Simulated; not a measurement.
Computed results, one entry a study.

### How settings change the result for generalised stacking fault on (110) of BePd (80 atoms)

The cell holds 80 atoms: 40 Be and 40 Pd. Cell: a = 5.626 Å, b = 7.956 Å, c = 19.903 Å, α = 90.0°, β = 88.0°, γ = 90.0°. It derives from BePd (CsCl-type). CsCl-type BePd (a = 2.813 A), cell with z along [110], 2 x 2 x 5 periods; the third cell vector is tilted by 0.250 of [001] and lengthened by 0 A, so the cell holds one fault; displaced by a Gaussian of 0.01 A. The structure's axis is c.

| Quantity | Value |
| --- | --- |
| method | Kohn-Sham DFT, PBE, PAW (set soft_2), plane waves (and 1 further level or step) |
| program | unnamed code |
| settings of one run | cutoff 420 eV, 4×3×1 k-mesh, Methfessel-Paxton occupations, smearing width 0.15 eV, threads 4, repeats 1×1×1 |
| cost | 5 runs, 12 min in all on 4 threads of Arm Neoverse V2, shared host (the runs of this entry) |
| notes | The program’s warnings: slots ram shed. 40 levels are partly filled, by over 2 % (on the run’s k-points), as in a metal. The geometry was built by rule, was displaced at random and isn’t relaxed at this level: its force components are 0.31 eV/Å r.m.s. The host structure and its lattice constant were typed by rule, without a check against the phase diagram. |
| free energy per atom | -3533.3559 eV/atom |
| density | 8.611 g/cm³ |
| pressure | 3.975 GPa |
| r.m.s. force component | 0.3088 eV/Å |
| wall time of the 5 DFT runs | 12 min |

No finished run tests a higher cutoff or a denser k-mesh on its own, so convergence there is open, and in a cell without a clear gap sampling can be the largest error. Of the numerical variants, cutoff 300 eV (1.0 %), cutoff 200 eV (32 %) and Γ point alone (47 %) lie over 1 %. The change to dispersion D4 moves the forces by 0.56 meV/Å r.m.s. (0.18 %).

[Hosts, paths, dates, database ids (printed as entryN), source tags and the programs' standing remarks are cut or masked in the printed files.]
